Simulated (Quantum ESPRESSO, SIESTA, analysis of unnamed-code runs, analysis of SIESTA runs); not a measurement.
# In_Ca in CaF2 (Fm-3m): how far do the levels depend on the k-points? (SIESTA), part 2 of 3

Question: at which Fermi levels does In_Ca in CaF2 (Fm-3m) change its charge, and how much of the answer depends on the k-points? The model is a cell of 81 host atoms with 1 Ca taken out and 1 In put in.

SIESTA 5.4.2; SIESTA numerical-orbital DFT, PBEsol, DZP basis, PseudoDojo 0.4.1 potentials converted to PSML; charged supercells in a uniform background, point-charge correction with alignment at far sites.

So far. Step 2 (Band edges): The gap at this level is 6.52 eV.

**3. Relaxing each charge state**

Level of this step: SIESTA numerical-orbital DFT, PBEsol, DZP basis, PseudoDojo 0.4.1 potentials converted to PSML; relaxation of all atoms of a defect supercell (SIESTA).

Each state starts from the atoms near the defect displaced at random, so that no symmetry of the ideal site is imposed. An odd electron count needs spin polarisation, and the total moment is held fixed to keep the state apart from its neighbours in spin. Charge 0 is shown in full.

defect.fdf

```
SystemName                      Ca26InF54
SystemLabel                     defect
NumberOfSpecies                 3
NumberOfAtoms                   81
%block ChemicalSpeciesLabel
  1   20 Ca
  2    9 F
  3   49 In
%endblock ChemicalSpeciesLabel
LatticeConstant                 1.0 Ang
%block LatticeVectors
     0.000474000     8.266131000     8.266131000
     8.266131000     0.000474000     8.266131000
     8.266131000     8.266131000     0.000474000
%endblock LatticeVectors
AtomicCoordinatesFormat         Fractional
%block AtomicCoordinatesAndAtomicSpecies
     0.000000000     0.000000000     0.000000000  1
     0.250000423     0.250000423     0.250000423  2
     0.083332910     0.083332910     0.083332910  2
     0.000000000     0.000000000     0.333333333  1
     0.250000423     0.250000423     0.583333757  2
     0.083332910     0.083332910     0.416666243  2
     0.002779867    -0.004054940     0.664895191  1
     0.250000423     0.250000423     0.916667090  2
     0.083332910     0.083332910     0.749999577  2
     0.000000000     0.333333333     0.000000000  1
     0.250000423     0.583333757     0.250000423  2
     0.083332910     0.416666243     0.083332910  2
     0.000000000     0.333333333     0.333333333  1
     0.252520770     0.586099249     0.578614578  2
     0.083332910     0.416666243     0.416666243  2
     0.000000000     0.333333333     0.666666667  1
     0.250314725     0.588092406     0.913430538  2
     0.083332910     0.416666243     0.749999577  2
     0.002225937     0.662872043    -0.002044488  1
     0.250000423     0.916667090     0.250000423  2
     0.083332910     0.749999577     0.083332910  2
     0.000000000     0.666666667     0.333333333  1
     0.249434783     0.919434779     0.578614313  2
     0.083332910     0.749999577     0.416666243  2
    -0.002090839     0.665983819     0.671788888  1
     0.250000423     0.916667090     0.916667090  2
     0.085305543     0.753340043     0.749269500  2
     0.333333333     0.000000000     0.000000000  1
     0.583333757     0.250000423     0.250000423  2
     0.416666243     0.083332910     0.083332910  2
     0.338285498    -0.000596434     0.330100534  1
     0.583333757     0.250000423     0.583333757  2
     0.416666243     0.083332910     0.416666243  2
     0.337452739     0.000340200     0.666622976  1
     0.583333757     0.250000423     0.916667090  2
     0.416666243     0.083332910     0.749999577  2
     0.329144097     0.337355013    -0.001110773  1
     0.583333757     0.583333757     0.250000423  2
     0.416666243     0.416666243     0.083332910  2
     0.333333333     0.333333333     0.333333333  1
     0.587687379     0.579336166     0.584048354  2
     0.416666243     0.416666243     0.416666243  2
     0.336058566     0.335017625     0.667342903  1
     0.583333757     0.583333757     0.916667090  2
     0.414550836     0.419488723     0.746189279  2
     0.329104551     0.665173309     0.003091476  1
     0.583333757     0.916667090     0.250000423  2
     0.416666243     0.749999577     0.083332910  2
     0.338284930     0.664658168     0.333223180  1
     0.583333757     0.916667090     0.583333757  2
     0.415154954     0.745881379     0.420347572  2
     0.332157641     0.671415306     0.663108595  3
     0.583333757     0.916667090     0.916667090  2
     0.411867300     0.753357275     0.751510558  2
     0.666666667     0.000000000     0.000000000  1
     0.916667090     0.250000423     0.250000423  2
     0.749999577     0.083332910     0.083332910  2
     0.666666667     0.000000000     0.333333333  1
     0.916667090     0.250000423     0.583333757  2
     0.749999577     0.083332910     0.416666243  2
     0.666666667     0.000000000     0.666666667  1
     0.916667090     0.250000423     0.916667090  2
     0.749999577     0.083332910     0.749999577  2
     0.666666667     0.333333333     0.000000000  1
     0.916667090     0.583333757     0.250000423  2
     0.749999577     0.416666243     0.083332910  2
     0.666666667     0.333333333     0.333333333  1
     0.916667090     0.583333757     0.583333757  2
     0.749999577     0.416666243     0.416666243  2
     0.663696806     0.332331553     0.665580400  1
     0.916667090     0.583333757     0.916667090  2
     0.749999577     0.416666243     0.749999577  2
     0.666666667     0.666666667     0.000000000  1
     0.916667090     0.916667090     0.250000423  2
     0.749999577     0.749999577     0.083332910  2
     0.671782642     0.665335663     0.330579483  1
     0.916667090     0.916667090     0.583333757  2
     0.749999577     0.749999577     0.416666243  2
     0.670262296     0.668758193     0.662574801  1
     0.916667090     0.916667090     0.916667090  2
     0.749999577     0.749999577     0.749999577  2
%endblock AtomicCoordinatesAndAtomicSpecies
%block kgrid.MonkhorstPack
    1   0   0  0.25
    0   1   0  0.25
    0   0   1  0.25
%endblock kgrid.MonkhorstPack
XC.Functional                   GGA
XC.Authors                      PBEsol
PAO.BasisSize                   DZP
PAO.EnergyShift                 0.005 Ry
Mesh.Cutoff                     300 Ry
Spin                            polarized
%block DM.InitSpin
    17   0.200
    23   0.200
    27   0.200
    51   0.200
    52   0.200
%endblock DM.InitSpin
Spin.Fix                        true
Spin.Total                      1.0
OccupationFunction              FD
ElectronicTemperature           0.01 eV
MaxSCFIterations                150
SCF.MustConverge                true
SCF.Mixer.Method                Pulay
SCF.Mixer.Weight                0.1
SCF.Mixer.History               10
SCF.DM.Tolerance                3.0e-4
SCF.H.Tolerance                 3.0e-3 eV
WriteForces                     true
Charge.Mulliken                 end
SaveRho                         true
SaveElectrostaticPotential      true
Charge.Hirshfeld                end
Charge.Voronoi                  end
MD.TypeOfRun                    Broyden
MD.Steps                        90
MD.MaxForceTol                  0.04 eV/Ang
MD.MaxDispl                     0.15 Ang
WriteCoorStep                   true
AtomCoorFormatOut               Fractional
```

On the command line:

```console
$ OMP_NUM_THREADS=1 siesta defect.fdf > defect.out
```

The program printed:

```text
Version         : 5.4.2

                           ***********************
                           *  WELCOME TO SIESTA  *
                           ***********************

[...]
reinit: Reading from file defect.fdf

reinit: -----------------------------------------------------------------------
reinit: System Name: Ca26InF54
reinit: -----------------------------------------------------------------------
reinit: System Label: defect
reinit: -----------------------------------------------------------------------

[...]
initatom: Reading input for the pseudopotentials and atomic orbitals ----------
Species number:   1 Atomic number:   20 Label: Ca
Species number:   2 Atomic number:    9 Label: F
Species number:   3 Atomic number:   49 Label: In

[... pseudopotential checks and orbital generation ...]

prinput: Basis input

PAO.BasisType split

%block ChemicalSpeciesLabel
    1   20 Ca                      # Species index, atomic number, species label
    2    9 F                       # Species index, atomic number, species label
    3   49 In                      # Species index, atomic number, species label
%endblock ChemicalSpeciesLabel

%block PAO.Basis                 # Define Basis set
# WARNING: This information might be incomplete!
Ca                    4                    # Species label, number of l-shells
 n=3   0   1                         # n, l, Nzeta
   3.400
   1.000
 n=4   0   2                         # n, l, Nzeta
   9.113      6.702
   1.000      1.000
 n=3   1   1                         # n, l, Nzeta
   3.897
   1.000
 n=4   1   1                         # n, l, Nzeta
   9.113
   1.000
F                     2                    # Species label, number of l-shells
 n=2   0   2                         # n, l, Nzeta
   3.462      2.100
   1.000      1.000
 n=2   1   2 P   1                   # n, l, Nzeta, Polarization, NzetaPol
   4.300      2.583
   1.000      1.000
In                    4                    # Species label, number of l-shells
 n=5   0   2                         # n, l, Nzeta
   6.602      4.626
   1.000      1.000
 n=5   1   2                         # n, l, Nzeta
   9.113      6.536
   1.000      1.000
 n=4   2   1                         # n, l, Nzeta
   3.897
   1.000
 n=5   2   1                         # n, l, Nzeta
   9.113
   1.000
%endblock PAO.Basis

prinput: ----------------------------------------------------------------------

coor:   Atomic-coordinates input format  =     Fractional

[...]
siesta: System type = bulk

initatomlists: Number of atoms, orbitals, and projectors:     81   954  1188

[... echo of the settings ...]

siesta: k-grid: Number of k-points = 1
siesta: k-points from Monkhorst-Pack grid
siesta: k-cutoff (effective) =     5.845 Ang
siesta: k-point supercell and displacements
siesta: k-grid:     1     0     0      0.250
siesta: k-grid:     0     1     0      0.250
siesta: k-grid:     0     0     1      0.250

diag: Algorithm                                     = D&C
diag: Absolute tolerance                            =  0.100E-15
diag: Orthogonalization factor                      =  0.100E-05

superc: Internal auxiliary supercell:     3 x     3 x     3  =      27
superc: Number of atoms, orbitals, and projectors:   2187  25758  32076

                     ====================================
                        Begin Broyden opt. move =      0
                     ====================================

[...]
superc: Internal auxiliary supercell:     3 x     3 x     3  =      27
superc: Number of atoms, orbitals, and projectors:   2187  25758  32076

outcell: Unit cell vectors (Ang):
        0.000474    8.266131    8.266131
        8.266131    0.000474    8.266131
        8.266131    8.266131    0.000474

outcell: Cell vector modules (Ang)   :   11.690075   11.690075   11.690075
outcell: Cell angles (23,13,12) (deg):     59.9962     59.9962     59.9962
outcell: Cell volume (Ang**3)        :   1129.5345
[...]
Initializing Density Matrix...

[...]
DM filled with atomic data (user-defined):

InitMesh: MESH = 100 x 100 x 100 = 1000000
InitMesh: Mesh cutoff (required, used) =   300.000   303.343 Ry

[...]
iscf     Eharris(eV)        E_KS(eV)     FreeEng(eV)     dDmax     Ef_up Ef_dn(eV) dHmax(eV)
   scf:    1   -65260.842607   -65335.792287   -65335.792287  0.834597 -4.649420-11.262485  7.187658
[...]
scf:    2   -65360.991853   -65348.900116   -65348.900116  0.081784 -3.828295-10.316310  5.527608
[...]
scf:    3   -65373.116262   -65367.354245   -65367.354245  0.237901 -4.576066 -8.927198  0.591010
[...]
scf:    4   -65367.680540   -65367.563332   -65367.563332  0.023383 -4.645420 -8.998236  0.490379
[...]
scf:    5   -65367.718734   -65367.653605   -65367.653605  0.035569 -4.937287 -9.298970  0.277547
[...]
scf:    6   -65367.665493   -65367.661051   -65367.661051  0.005261 -4.937995 -9.300449  0.057240
[...]
scf:    7   -65367.650435   -65367.657912   -65367.657912  0.003701 -4.920041 -9.282410  0.093381
[...]
scf:    8   -65367.662638   -65367.661970   -65367.661970  0.005101 -4.907179 -9.269685  0.018395
[...]
scf:    9   -65367.662149   -65367.662068   -65367.662068  0.000360 -4.906520 -9.269036  0.009936
[...]
scf:    3   -65367.923953   -65367.923653   -65367.923653  0.001524 -4.807820 -9.165292  0.005220
[...]
scf:    4   -65367.923666   -65367.923661   -65367.923661  0.000248 -4.807871 -9.165350  0.001549
     spin moment: {S} , |S| = {        0.0        0.0    1.00000 }     1.00000

SCF Convergence by DM+H criterion
[...]
SCF cycle converged after 4 iterations

[...]
siesta: E_KS(eV) =           -65367.9237

siesta: Atomic forces (eV/Ang):
     1    0.006355    0.000203   -0.002161
     2    0.002744    0.003573   -0.000595
     3   -0.003006   -0.007098    0.008670
     4    0.002178   -0.008169    0.005507
     5   -0.006531   -0.006512    0.001582
     6    0.008320    0.007425    0.001439
     7    0.000403    0.001215   -0.005999
     8   -0.003347    0.001987    0.000260
     9    0.017244   -0.004553   -0.000728
    10    0.006431    0.001886    0.003009
[...]
77    0.000797   -0.008942    0.002436
    78    0.002551    0.000285   -0.001831
    79   -0.002831   -0.004535    0.001820
    80    0.005083    0.007377    0.003917
    81    0.003960   -0.005347    0.005715
   Tot    0.020898   -0.005876    0.020921
   Max    0.027302
   Res    0.006703    sqrt( Sum f_i^2 / 3N )
   Max    0.027302    constrained

Stress tensor Voigt[x,y,z,yz,xz,xy] (kbar):       -0.65       -0.67       -0.68       -0.10       -0.07       -0.07
[...]
outcoor: Relaxed atomic coordinates (fractional):
    0.00002998    0.00004074   -0.00012888   1       1  Ca
    0.25017646    0.25027352    0.24956925   2       2  F
    0.08347439    0.08317660    0.08341423   2       3  F
    0.00031213   -0.00023972    0.33326425   1       4  Ca
    0.24993649    0.25048742    0.58322280   2       5  F
    0.08361185    0.08356944    0.41580033   2       6  F
   -0.00010062    0.00076877    0.66602512   1       7  Ca
    0.25000907    0.25013127    0.91645824   2       8  F
    0.08361604    0.08343590    0.74962128   2       9  F
   -0.00001631    0.33328185   -0.00009400   1      10  Ca
    0.24998360    0.58315617    0.25027311   2      11  F
    0.08328164    0.41668463    0.08328253   2      12  F
    0.00032563    0.33314672    0.33316878   1      13  Ca
    0.24900652    0.58322554    0.58180700   2      14  F
    0.08342448    0.41633260    0.41681709   2      15  F
   -0.00001117    0.33337587    0.66669442   1      16  Ca
[...]
-0.00024710    0.66681984    0.00009341   1      19  Ca
[...]
0.00021165    0.66647154    0.33351475   1      22  Ca
[...]
-0.00021701    0.66680136    0.66654080   1      25  Ca
[...]
0.33341954    0.00018347   -0.00013501   1      28  Ca
[...]
0.33379065    0.66786117    0.66552491   3      52  In
[...]
0.66683626    0.33321280    0.33316739   1      67  Ca
[...]
0.66708665    0.33297907    0.66637761   1      70  Ca
[...]
0.66675067    0.66658400   -0.00012132   1      73  Ca
[...]
0.75031189    0.74993806    0.08298515   2      75  F
    0.66801834    0.66613746    0.33267843   1      76  Ca
    0.91663907    0.91665243    0.58337913   2      77  F
    0.75074797    0.75005126    0.41617140   2      78  F
    0.66729902    0.66676059    0.66659834   1      79  Ca
    0.91659850    0.91688997    0.91635113   2      80  F
    0.75005158    0.74995516    0.75014534   2      81  F

[...]
siesta: Final energy (eV):
siesta:  Band Struct. =  -13710.099132
siesta:       Kinetic =   34342.630158
siesta:       Hartree =   16788.606464
[...]
siesta:         Exch. =  -12784.809394
siesta:         Corr. =    -931.734780
[...]
siesta:   Exch.-corr. =  -13716.544175
siesta:  Ion-electron =  -67301.688950
siesta:       Ion-ion =  -35480.927158
[...]
siesta:         Total =  -65367.923661
siesta:      Fermi_up =      -4.807871
siesta:      Fermi_dn =      -9.165350

siesta: Stress tensor (static) (eV/Ang**3):
siesta:    -0.000406   -0.000045   -0.000042
siesta:    -0.000045   -0.000420   -0.000064
siesta:    -0.000042   -0.000064   -0.000423

siesta: Cell volume =       1129.534472 Ang**3

siesta: Pressure (static):
siesta:                Solid            Molecule  Units
siesta:           0.00000453          0.00000410  Ry/Bohr**3
siesta:           0.00041626          0.00037672  eV/Ang**3
siesta:           0.66692038          0.60356840  kBar

[...]
mulliken: Qtot =      326.000

[...]
mulliken: Qtot =      325.000

Mulliken Atomic Populations:
Atom #   charge [q] valence [e]      Sz [e]  Species
     1     1.287928    8.712072   -0.002278  Ca
     2    -0.646862    7.646862   -0.000048  F
     3    -0.645703    7.645703    0.000047  F
     4     1.288638    8.711362   -0.002299  Ca
     5    -0.645971    7.645971    0.000099  F
     6    -0.645697    7.645697    0.000380  F
     7     1.335651    8.664349    0.005897  Ca
     8    -0.644337    7.644337    0.000406  F
     9    -0.644449    7.644449    0.000402  F
    10     1.288120    8.711880   -0.002220  Ca
    11    -0.645873    7.645873    0.000098  F
    12    -0.645538    7.645538    0.000368  F
    13     1.290882    8.709118    0.002326  Ca
    14    -0.572502    7.572502    0.033568  F
    15    -0.645016    7.645016    0.000010  F
    16     1.296332    8.703668    0.002282  Ca
[...]
19     1.334835    8.665165    0.005978  Ca
[...]
22     1.296471    8.703529    0.002265  Ca
[...]
25     1.325783    8.674217    0.004385  Ca
[...]
28     1.296376    8.703624    0.002258  Ca
[...]
52     0.205184   12.794816    0.651185  In
[...]
67     1.288669    8.711331   -0.002270  Ca
[...]
70     1.335446    8.664554    0.005873  Ca
[...]
73     1.296738    8.703262    0.002249  Ca
[...]
75    -0.646815    7.646815   -0.000048  F
    76     1.335911    8.664089    0.005989  Ca
    77    -0.644634    7.644634    0.000407  F
    78    -0.644494    7.644494    0.000403  F
    79     1.325736    8.674264    0.004400  Ca
    80    -0.645213    7.645213    0.000378  F
    81    -0.645844    7.645844    0.000098  F
 Total     0.000000                1.000000

[...]
Job completed
```

The steps and moves of this run count from the displaced start.

The steps of the relaxation:

| step | energy less that of the first step (eV) | largest force (eV/Å) |
| --- | --- | --- |
| 0 | 0.0000 | 0.6537 |
| 1 | -0.1088 | 0.4958 |
| 2 | -0.2292 | 0.2309 |
| 3 | -0.2535 | 0.0970 |
| 4 | -0.2571 | 0.0663 |
| 5 | -0.2616 | 0.0352 |

The atoms that moved most (Å):

| atom | dx | dy | dz | length |
| --- | --- | --- | --- | --- |
| F51 | -0.019 | -0.027 | 0.070 | 0.078 |
| F17 | 0.005 | 0.034 | -0.051 | 0.061 |
| F27 | -0.008 | -0.026 | -0.049 | 0.056 |
| F45 | -0.004 | 0.053 | -0.013 | 0.054 |
| F54 | -0.020 | 0.037 | 0.035 | 0.054 |
| Ca7 | 0.049 | -0.014 | 0.016 | 0.054 |
| F14 | 0.003 | -0.003 | -0.053 | 0.053 |
| Ca19 | 0.050 | -0.003 | 0.012 | 0.052 |

Neighbours of In52 at the end:

| atom | distance (Å) |
| --- | --- |
| F51 | 2.407 |
| F27 | 2.410 |
| F45 | 2.411 |
| F54 | 2.412 |
| F23 | 2.415 |
| F14 | 2.416 |
| F17 | 2.418 |
| F41 | 2.423 |

Energies on the run's own zero. States near gap, by row:

| spin | k | band | energy (eV) | filled by count |
| --- | --- | --- | --- | --- |
| up | 0 | 322 | -9.821 | 1 |
| up | 0 | 323 | -9.786 | 1 |
| up | 0 | 324 | -9.783 | 1 |
| up | 0 | 325 | -9.782 | 1 |
| up | 0 | 326 | -5.724 | 1 |
| up | 0 | 327 | -2.748 | 0 |
| up | 0 | 328 | -1.663 | 0 |
| up | 0 | 329 | -1.356 | 0 |
| up | 0 | 330 | -1.349 | 0 |
| down | 0 | 321 | -9.812 | 1 |
| down | 0 | 322 | -9.812 | 1 |
| down | 0 | 323 | -9.776 | 1 |
| down | 0 | 324 | -9.776 | 1 |
| down | 0 | 325 | -9.775 | 1 |
| down | 0 | 326 | -5.28 | 0 |
| down | 0 | 327 | -2.721 | 0 |
| down | 0 | 328 | -1.618 | 0 |
| down | 0 | 329 | -1.206 | 0 |

The states that were run, at one point at (¼, ¼, ¼), on 1 MPI rank of Arm Neoverse V1, shared host:

| charge | moment (μB) | outcome | structures computed | largest displacement of a host atom from its site (Å) | lowest empty less highest filled level (eV) |
| --- | --- | --- | --- | --- | --- |
| +1 | 0 | converged | 8 | 0.16 | 5.05 |
| 0 | 1 | converged | 6 | 0.04 | 0.44 |

Against the host's sites the lattice moves most at charge +1 (0.16 Å); the smallest move among the states is 0.04 Å.

**4. Corrections and levels**

A charged cell interacts with its images and the background. The point-charge term, screened by the static dielectric constant, takes that out, and the potential far from the defect is aligned with the host's.

By state, in eV; the first energy still holds the atoms taken out or put in:

| charge | moment (μB) | energy over the host, electrons at the valence top | point-charge term | potential shift at far sites | its spread | correction |
| --- | --- | --- | --- | --- | --- | --- |
| 0 | 1 | -747.678 | 0.000 | - | - | 0.000 |
| +1 | 0 | -752.192 | 0.247 | 0.067 | 0.025 | 0.314 |

Potentials at atomic sites for charge +1, some of the atoms; distances and the model charge refer to the site on which the defect was built:

| atom | distance from that site (Å) | potential less the host's (eV) | point-charge model (eV) |
| --- | --- | --- | --- |
| F45 | 2.229 | -0.455 | -0.322 |
| Ca37 | 3.903 | 0.006 | -0.014 |
| Ca79 | 3.913 | 0.013 | -0.013 |
| F39 | 4.538 | 0.072 | 0.035 |
| F24 | 4.540 | 0.082 | 0.035 |
| F50 | 4.544 | 0.077 | 0.035 |
| Ca67 | 5.507 | 0.134 | 0.083 |
| F68 | 6.003 | 0.100 | 0.069 |
| Ca55 | 6.747 | 0.177 | 0.083 |
| F29 | 7.152 | 0.184 | 0.102 |

Over the charge states the far sites scatter by a standard deviation of up to 0.02 eV about the model once its mean shift is taken off, which is the uncertainty of the alignment.

So at this level: (+1/0) at 4.20 eV (4.51 without the correction), in a gap of 6.52 eV.

[end of part 2 of 3]

[Logs are printed without paths, hosts, clocks, repeated set-up lines and the standing remarks that a program may print on its own settings, such as how far it seeks lower states.]

[Hosts, paths, dates, database ids (printed as entryN), source tags and the programs' standing remarks are cut or masked in the printed files.]

[For some hosts the program warned that the k-mesh of the response run may be too coarse for force constants and the static dielectric constant; such warnings are not shown here.]

[Charge tables in the logs are Mulliken or Hirshfeld populations, whose sizes and signs can differ; where basis functions stand at a vacancy, SIESTA counts their charge against the missing atom's valence.]

[In relaxation paths of CP2K, step 0 can be the structure after the first move, since the trajectory file begins there, and the last row can be the final structure solved once more.]

[This study's Quantum ESPRESSO runs used version 7.5.]
